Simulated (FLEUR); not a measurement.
# LiVS2: parallel and opposed starts, part 2 of 4

Does LiVS2 prefer parallel or opposed moments?

FLEUR MaX-R8.1; PBE; all-electron FLAPW, Dirac cores, scalar-relativistic bands.

So far, largest spin moment in the muffin-tin sphere (μB): step 2 (run 1 (ferro +)) 1.68.

## 3. Run 2 (antiferro q=(0,1/2,0) +-)

Another pattern of signs weighs the neighbour shells otherwise.

The cell is doubled to 8 atoms to hold this order. The mesh is halved along the doubled vector, so that both cells sample the same points. The k list default-1 (kpts.xml, not shown) is a Γ-centred 8×4×4 mesh.

Contents of inp.xml:

```
<?xml version="1.0" encoding="UTF-8" standalone="no"?>
<fleurInput fleurInputVersion="0.39">
   <comment>
      LiVS2
   </comment>
   <calculationSetup>
      <cutoffs Kmax="4.24" Gmax="12.7" GmaxXC="12.7" numbands="0"/>
      <scfLoop itmax="90" minDistance="0.00002" maxIterBroyd="15" imix="Anderson" alpha="0.05" precondParam="0.0" spinf="2.0" sdNocoIR="T"/>
      <coreElectrons ctail="T" frcor="F" kcrel="0" coretail_lmax="0"/>
      <xcFunctional name="pbe" relativisticCorrections="F"/>
      <magnetism jspins="2"/>
      <soc l_soc="F" theta="0.0" phi="0.0" spav="F"/>
      <expertModes spex="0" secvar="F"/>
      <geometryOptimization l_f="F" forcealpha="1.0" forcemix="BFGS" epsdisp="0.00001" epsforce="0.00001"/>
      <ldaU l_linMix="F" mixParam="0.05" spinf="1.0"/>
   </calculationSetup>
   <cell>
      <bzIntegration valenceElectrons="52.0" mode="hist" fermiSmearingEnergy="0.00293995">
         <kPointListSelection listName="default-1"/>
         <xi:include xmlns:xi="http://www.w3.org/2001/XInclude" href="kpts.xml"> </xi:include>
      </bzIntegration>
      <xi:include xmlns:xi="http://www.w3.org/2001/XInclude" href="sym.xml"> </xi:include>
      <bulkLattice scale="1.0">
         <bravaisMatrix>
            <row-1>    6.3878412189853799     0.0000000000000000     0.0000000000000000</row-1>
            <row-2>   -6.3878412189853799    11.0640655419180014     0.0000000000000000</row-2>
            <row-3>    0.0000000000000000     0.0000000000000000    11.5993279254072590</row-3>
         </bravaisMatrix>
      </bulkLattice>
   </cell>
   <atomSpecies>
      <species name="Lithium (Li)" element="Li" atomicNumber="3">
         <mtSphere radius="2.8" gridPoints="925" logIncrement="0.011"/>
         <atomicCutoffs lmax="10" lnonsphr="8"/>
         <electronConfig flipSpins="F">
            <coreConfig>(1s1/2)</coreConfig>
            <valenceConfig>(2s1/2)</valenceConfig>
            <stateOccupation state="(2s1/2)" spinUp="0.500000" spinDown="0.500000"/>
         </electronConfig>
         <energyParameters s="2" p="2" d="3" f="4"/>
      </species>
      <species name="Vanadium (2.002" element="V" atomicNumber="23">
         <mtSphere radius="2.71" gridPoints="895" logIncrement="0.014"/>
         <atomicCutoffs lmax="10" lnonsphr="8"/>
         <electronConfig flipSpins="F">
            <coreConfig>(1s1/2) (2s1/2) (2p1/2) (2p3/2)</coreConfig>
            <valenceConfig>(3s1/2) (3p1/2) (3p3/2) (4s1/2) (3d3/2) (3d5/2)</valenceConfig>
            <stateOccupation state="(3d3/2)" spinUp="0.701" spinDown="0.499"/>
            <stateOccupation state="(3d5/2)" spinUp="1.8" spinDown="0.0"/>
         </electronConfig>
         <energyParameters s="4" p="4" d="3" f="4"/>
         <lo type="SCLO" l="0" n="3" eDeriv="0"/>
         <lo type="SCLO" l="1" n="3" eDeriv="0"/>
      </species>
      <species name="Vanadium (-2.002" element="V" atomicNumber="23">
         <mtSphere radius="2.71" gridPoints="895" logIncrement="0.014"/>
         <atomicCutoffs lmax="10" lnonsphr="8"/>
         <electronConfig flipSpins="F">
            <coreConfig>(1s1/2) (2s1/2) (2p1/2) (2p3/2)</coreConfig>
            <valenceConfig>(3s1/2) (3p1/2) (3p3/2) (4s1/2) (3d3/2) (3d5/2)</valenceConfig>
            <stateOccupation state="(3d3/2)" spinUp="0.499" spinDown="0.701"/>
            <stateOccupation state="(3d5/2)" spinUp="0.0" spinDown="1.8"/>
         </electronConfig>
         <energyParameters s="4" p="4" d="3" f="4"/>
         <lo type="SCLO" l="0" n="3" eDeriv="0"/>
         <lo type="SCLO" l="1" n="3" eDeriv="0"/>
      </species>
      <species name="Sulfur (S)" element="S" atomicNumber="16">
         <mtSphere radius="1.77" gridPoints="585" logIncrement="0.02"/>
         <atomicCutoffs lmax="6" lnonsphr="4"/>
         <electronConfig flipSpins="F">
            <coreConfig>(1s1/2) (2s1/2) (2p1/2) (2p3/2)</coreConfig>
            <valenceConfig>(3s1/2) (3p1/2) (3p3/2)</valenceConfig>
            <stateOccupation state="(3p1/2)" spinUp="0.666667" spinDown="0.666667"/>
            <stateOccupation state="(3p3/2)" spinUp="1.333333" spinDown="1.333333"/>
         </electronConfig>
         <energyParameters s="3" p="3" d="3" f="4"/>
      </species>
   </atomSpecies>
   <atomGroups>
      <atomGroup species="Lithium (Li)">
         <relPos label="                   1">.0000000000 .0000000000 1.000/2.000</relPos>
         <force calculate="T" relaxXYZ="TTT"/>
      </atomGroup>
      <atomGroup species="Lithium (Li)">
         <relPos label="                   2">.0000000000 1.000/2.000 1.000/2.000</relPos>
         <force calculate="T" relaxXYZ="TTT"/>
      </atomGroup>
      <atomGroup species="Vanadium (2.002">
         <relPos label="                   3">.0000000000 .0000000000 .0000000000</relPos>
         <force calculate="T" relaxXYZ="TTT"/>
      </atomGroup>
      <atomGroup species="Vanadium (-2.002">
         <relPos label="                   4">.0000000000 1.000/2.000 .0000000000</relPos>
         <force calculate="T" relaxXYZ="TTT"/>
      </atomGroup>
      <atomGroup species="Sulfur (S)">
         <relPos label="                   5">1.000/3.000 1.000/3.000 .2350000000</relPos>
         <relPos label="                   8">-1.000/3.000 -1.000/3.000 -.2350000000</relPos>
         <force calculate="T" relaxXYZ="TTT"/>
      </atomGroup>
      <atomGroup species="Sulfur (S)">
         <relPos label="                   6">1.000/3.000 -1.000/6.000 .2350000000</relPos>
         <relPos label="                   7">-1.000/3.000 1.000/6.000 -.2350000000</relPos>
         <force calculate="T" relaxXYZ="TTT"/>
      </atomGroup>
   </atomGroups>
   <output dos="F" band="F" slice="F">
      <bandDOS minEnergy="-.5*Htr" maxEnergy="0.5*Htr" sigma="0.015" storeEVData="T"/>
      <plotting iplot="0" polar="F">
         <plot TwoD="T" vec1="  1.0  0.0  0.0" vec2="  0.0  1.0  0.0" vec3="  0.0  0.0  1.0" zero="  0.0  0.0  0.0" file="plot"/>
      </plotting>
      <moessbauerParams electricFieldGradient="F" isomerShift="F" coreHyperfine="F" valenceHyperfine="F"/>
   </output>
</fleurInput>
```

Contents of crystal.txt:

```
LiVS2
&input film=F cartesian=F /
3.38030000000  0.00000000000  0.00000000000
-3.38030000000  5.85485134480  0.00000000000
0.00000000000  0.00000000000  6.13810000000
1.8897261246
1.0 1.0 1.0

8
3 0.00000000000  0.00000000000  0.50000000000
3 0.00000000000  0.50000000000  0.50000000000
23 0.00000000000  0.00000000000  0.00000000000 : 2.002
23 0.00000000000  0.50000000000  0.00000000000 : -2.002
16 0.33333333340  0.33333333340  0.23500000000
16 0.33333333335  0.83333333335  0.23500000000
16 0.66666666665  0.16666666665  0.76500000000
16 0.66666666660  0.66666666660  0.76500000000

&kpt div1=8 div2=4 div3=4 gamma=T /
```

Launch:

```
OMP_NUM_THREADS=1 inpgen -f crystal.txt > inpgen.log  # inp.xml is then edited as shown
OMP_NUM_THREADS=1 mpirun -n 4 fleur_MPI > fleur.log
```

What it wrote:

```text
[banner, memory and clock lines left out]
Welcome to FLEUR        (www.flapw.de)
      MaX-Release 8.1          (www.max-centre.eu)

 ========== k-point set info ==========
 Selected k-point list: default-1
 k-point list type: mesh
 8 x 4 x 4
 Number of k points: 68

 ------------Calculation Setup---------------------------
 Number of PE/node        :            4
 Number of OMP-threads    :            1
 k-points in parallel     :            4
 pe's per k-point         :            1
 No of k-point loops      :           17
 Eigenvalue solver        :       lapack
 Number of basis functions:         1144
 Approximate size of matrices (H+S) per k-point:         0.020 GB
Nuclear radius smaller than smallest radial mesh point for atom type 1 -- skipping its core isomer shift
Nuclear radius smaller than smallest radial mesh point for atom type 2 -- skipping its core isomer shift
 Iteration:     1   Distance:      10.80239247 me/bohr^3
Nuclear radius smaller than smallest radial mesh point for atom type 1 -- skipping its core isomer shift
Nuclear radius smaller than smallest radial mesh point for atom type 2 -- skipping its core isomer shift
 Iteration:     2   Distance:       9.47459676 me/bohr^3
Nuclear radius smaller than smallest radial mesh point for atom type 1 -- skipping its core isomer shift
Nuclear radius smaller than smallest radial mesh point for atom type 2 -- skipping its core isomer shift
 Iteration:     3   Distance:       5.72341494 me/bohr^3
Nuclear radius smaller than smallest radial mesh point for atom type 1 -- skipping its core isomer shift
Nuclear radius smaller than smallest radial mesh point for atom type 2 -- skipping its core isomer shift
 Iteration:     4   Distance:       5.56809969 me/bohr^3
Nuclear radius smaller than smallest radial mesh point for atom type 1 -- skipping its core isomer shift
Nuclear radius smaller than smallest radial mesh point for atom type 2 -- skipping its core isomer shift
 Iteration:     5   Distance:       2.59243132 me/bohr^3
Nuclear radius smaller than smallest radial mesh point for atom type 1 -- skipping its core isomer shift
Nuclear radius smaller than smallest radial mesh point for atom type 2 -- skipping its core isomer shift
 Iteration:     6   Distance:       1.36281163 me/bohr^3
Nuclear radius smaller than smallest radial mesh point for atom type 1 -- skipping its core isomer shift
Nuclear radius smaller than smallest radial mesh point for atom type 2 -- skipping its core isomer shift
 Iteration:     7   Distance:       0.82433156 me/bohr^3
Nuclear radius smaller than smallest radial mesh point for atom type 1 -- skipping its core isomer shift
Nuclear radius smaller than smallest radial mesh point for atom type 2 -- skipping its core isomer shift
 Iteration:     8   Distance:       0.36990874 me/bohr^3
Nuclear radius smaller than smallest radial mesh point for atom type 1 -- skipping its core isomer shift
Nuclear radius smaller than smallest radial mesh point for atom type 2 -- skipping its core isomer shift
 Iteration:     9   Distance:       0.38614774 me/bohr^3
Nuclear radius smaller than smallest radial mesh point for atom type 1 -- skipping its core isomer shift
Nuclear radius smaller than smallest radial mesh point for atom type 2 -- skipping its core isomer shift
 Iteration:    10   Distance:       0.20031869 me/bohr^3
Nuclear radius smaller than smallest radial mesh point for atom type 1 -- skipping its core isomer shift
Nuclear radius smaller than smallest radial mesh point for atom type 2 -- skipping its core isomer shift
 Iteration:    11   Distance:       0.18914781 me/bohr^3
Nuclear radius smaller than smallest radial mesh point for atom type 1 -- skipping its core isomer shift
Nuclear radius smaller than smallest radial mesh point for atom type 2 -- skipping its core isomer shift
 Iteration:    12   Distance:       0.04994244 me/bohr^3
Nuclear radius smaller than smallest radial mesh point for atom type 1 -- skipping its core isomer shift
Nuclear radius smaller than smallest radial mesh point for atom type 2 -- skipping its core isomer shift
 Iteration:    13   Distance:       0.03327842 me/bohr^3
Nuclear radius smaller than smallest radial mesh point for atom type 1 -- skipping its core isomer shift
Nuclear radius smaller than smallest radial mesh point for atom type 2 -- skipping its core isomer shift
 Iteration:    14   Distance:       0.01435038 me/bohr^3
Nuclear radius smaller than smallest radial mesh point for atom type 1 -- skipping its core isomer shift
Nuclear radius smaller than smallest radial mesh point for atom type 2 -- skipping its core isomer shift
 Iteration:    15   Distance:       0.01263885 me/bohr^3
[... lines left out ...]
 Iteration:    16   Distance:       0.01204478 me/bohr^3
[... lines left out ...]
 Iteration:    17   Distance:       0.00912176 me/bohr^3
[... lines left out ...]
 Iteration:    18   Distance:       0.00515711 me/bohr^3
[... lines left out ...]
 Iteration:    19   Distance:       0.00355026 me/bohr^3
[... lines left out ...]
 Iteration:    20   Distance:       0.00103504 me/bohr^3
[... lines left out ...]
 Iteration:    21   Distance:       0.00036615 me/bohr^3
[... lines left out ...]
 Iteration:    22   Distance:       0.00030380 me/bohr^3
Nuclear radius smaller than smallest radial mesh point for atom type 1 -- skipping its core isomer shift
Nuclear radius smaller than smallest radial mesh point for atom type 2 -- skipping its core isomer shift
 Iteration:    23   Distance:       0.00010303 me/bohr^3
Nuclear radius smaller than smallest radial mesh point for atom type 1 -- skipping its core isomer shift
Nuclear radius smaller than smallest radial mesh point for atom type 2 -- skipping its core isomer shift
 Iteration:    24   Distance:       0.00004126 me/bohr^3
Nuclear radius smaller than smallest radial mesh point for atom type 1 -- skipping its core isomer shift
Nuclear radius smaller than smallest radial mesh point for atom type 2 -- skipping its core isomer shift
 Iteration:    25   Distance:       0.00006220 me/bohr^3
Nuclear radius smaller than smallest radial mesh point for atom type 1 -- skipping its core isomer shift
Nuclear radius smaller than smallest radial mesh point for atom type 2 -- skipping its core isomer shift
 Iteration:    26   Distance:       0.00001697 me/bohr^3

 ********************************************************************
 Run finished successfully
 Stop message:
   all done
 ********************************************************************

--- out.xml (last complete iteration) ---
<iteration numberForCurrentRun="   26" overallNumber="   26">
         [... left out ...]
         <bandgap value="0.0000000321" units="eV"/>
         <sumValenceSingleParticleEnergies value="-19.1937047813" units="Htr"/>
         <FermiEnergy value="0.2768698042" units="Htr"/>
         <valenceDensity>
            <mtCharges spin="1">
               <mtCharge atomType="1" total="0.6101990" s="0.1415845" p="0.2910910" d="0.1241298" f="0.0377609"/>
               <mtCharge atomType="2" total="0.6124645" s="0.1440023" p="0.2928513" d="0.1232694" f="0.0369979"/>
               <mtCharge atomType="3" total="7.0522902" s="1.2022539" p="3.3027004" d="2.4711499" f="0.0582397"/>
               <mtCharge atomType="4" total="5.4908624" s="1.1885950" p="3.2816691" d="0.9414695" f="0.0594358"/>
               <mtCharge atomType="5" total="1.5645514" s="0.5639196" p="0.9878204" d="0.0121139" f="0.0006091"/>
               <mtCharge atomType="6" total="1.5599112" s="0.5637167" p="0.9811968" d="0.0141481" f="0.0007457"/>
            </mtCharges>
            <mtCharges spin="2">
               <mtCharge atomType="1" total="0.6124645" s="0.1440023" p="0.2928513" d="0.1232694" f="0.0369979"/>
               <mtCharge atomType="2" total="0.6101990" s="0.1415845" p="0.2910910" d="0.1241298" f="0.0377609"/>
               <mtCharge atomType="3" total="5.4908624" s="1.1885950" p="3.2816691" d="0.9414695" f="0.0594358"/>
               <mtCharge atomType="4" total="7.0522901" s="1.2022539" p="3.3027004" d="2.4711498" f="0.0582397"/>
               <mtCharge atomType="5" total="1.5599112" s="0.5637167" p="0.9811968" d="0.0141481" f="0.0007457"/>
               <mtCharge atomType="6" total="1.5645514" s="0.5639196" p="0.9878204" d="0.0121139" f="0.0006091"/>
            </mtCharges>
            <spinDependentCharge spin="1" total="26.0000000" interstitial="5.9852587" mtSpheres="20.0147413"/>
            <spinDependentCharge spin="2" total="26.0000000" interstitial="5.9852587" mtSpheres="20.0147413"/>
            <totalCharge value="52.0000000000"/>
         </valenceDensity>
         [... left out ...]
         <magneticMomentsInMTSpheres units="muBohr">
            <globalMagMoment atomType="1" vec="0.00000   0.00000  -0.00227"/>
            <localMagMoment atomType="1" vec="0.00000   0.00000  -0.00227"/>
            <globalMagMoment atomType="2" vec="0.00000   0.00000   0.00227"/>
            <localMagMoment atomType="2" vec="0.00000   0.00000   0.00227"/>
            <globalMagMoment atomType="3" vec="0.00000   0.00000   1.56143"/>
            <localMagMoment atomType="3" vec="0.00000   0.00000   1.56143"/>
            <globalMagMoment atomType="4" vec="0.00000   0.00000  -1.56143"/>
            <localMagMoment atomType="4" vec="0.00000   0.00000  -1.56143"/>
            <globalMagMoment atomType="5" vec="0.00000   0.00000   0.00464"/>
            <localMagMoment atomType="5" vec="0.00000   0.00000   0.00464"/>
            <globalMagMoment atomType="6" vec="0.00000   0.00000  -0.00464"/>
            <localMagMoment atomType="6" vec="0.00000   0.00000  -0.00464"/>
         </magneticMomentsInMTSpheres>
         [... left out ...]
         <totalEnergy value="    -3510.8013905793" units="Htr">
            <sumOfEigenvalues value="    -2001.6371178050">
               <coreElectrons value="-1982.4434130238"/>
               <valenceElectrons value="-19.1937047813"/>
            </sumOfEigenvalues>
            <densityCoulombPotentialIntegral value="-5283.7616415708"/>
            <densityEffectivePotentialIntegral value="-5539.1958650825"/>
            <chargeDenXCDenIntegral value="-197.3836351642"/>
            <FockExchangeEnergyValence value="0.0000000000"/>
            <FockExchangeEnergyCore value="0.0000000000"/>
         [... left out ...]
            <tkbTimesEntropy value="0.0039855707"/>
            <freeEnergy value="-3510.8053761500"/>
            <extrapolationTo0K value="-3510.8033833646"/>
         </totalEnergy>
         <densityConvergence units="me/bohr^3">
            <chargeDensity spin="1" distance="0.0000105767"/>
            <chargeDensity spin="2" distance="0.0000101542"/>
            <overallChargeDensity distance="0.0000119096"/>
            <spinDensity distance="0.0000169739"/>
         </densityConvergence>
      </iteration>
```

It took 6.4 min on 4 MPI ranks of Intel Xeon 6975P-C (Granite Rapids), shared host; peak memory 1 GiB; 26 min of CPU time.

Spin moment in the muffin-tin sphere by atom:

```tsv
atom	spin moment in the muffin-tin sphere (μB)
Li1	0.00
Li2	0.00
V3	1.56
V4	-1.56
S5	0.00
S6	0.00
S7	0.00
S8	0.00
```

This step gave:

- free energy: -95533.8811 eV
- program's band gap on this mesh (in a metal only a level spacing): 3.21e-8 eV
- magnetization: 0 μB
- final state: antiferromagnetic

It lies 106 meV a seeded atom under the first start, and its largest moment is 1.56 μB against 1.68 μB.

(Continued in part 3 of 4.)

[Logs and program files are shortened in this print: banners, set-up blocks, solver, clock and traceback lines can be left out without a mark of their own.]

[Logs are printed without paths, hosts, clocks, repeated set-up lines and the standing remarks that a program may print on its own settings, such as how far it seeks lower states.]

[Hosts, paths, dates, database ids (printed as entryN), source tags and the programs' standing remarks are cut or masked in the printed files.]

[Where a cell is said to come from a database of computed structures, the database is the Materials Project.]
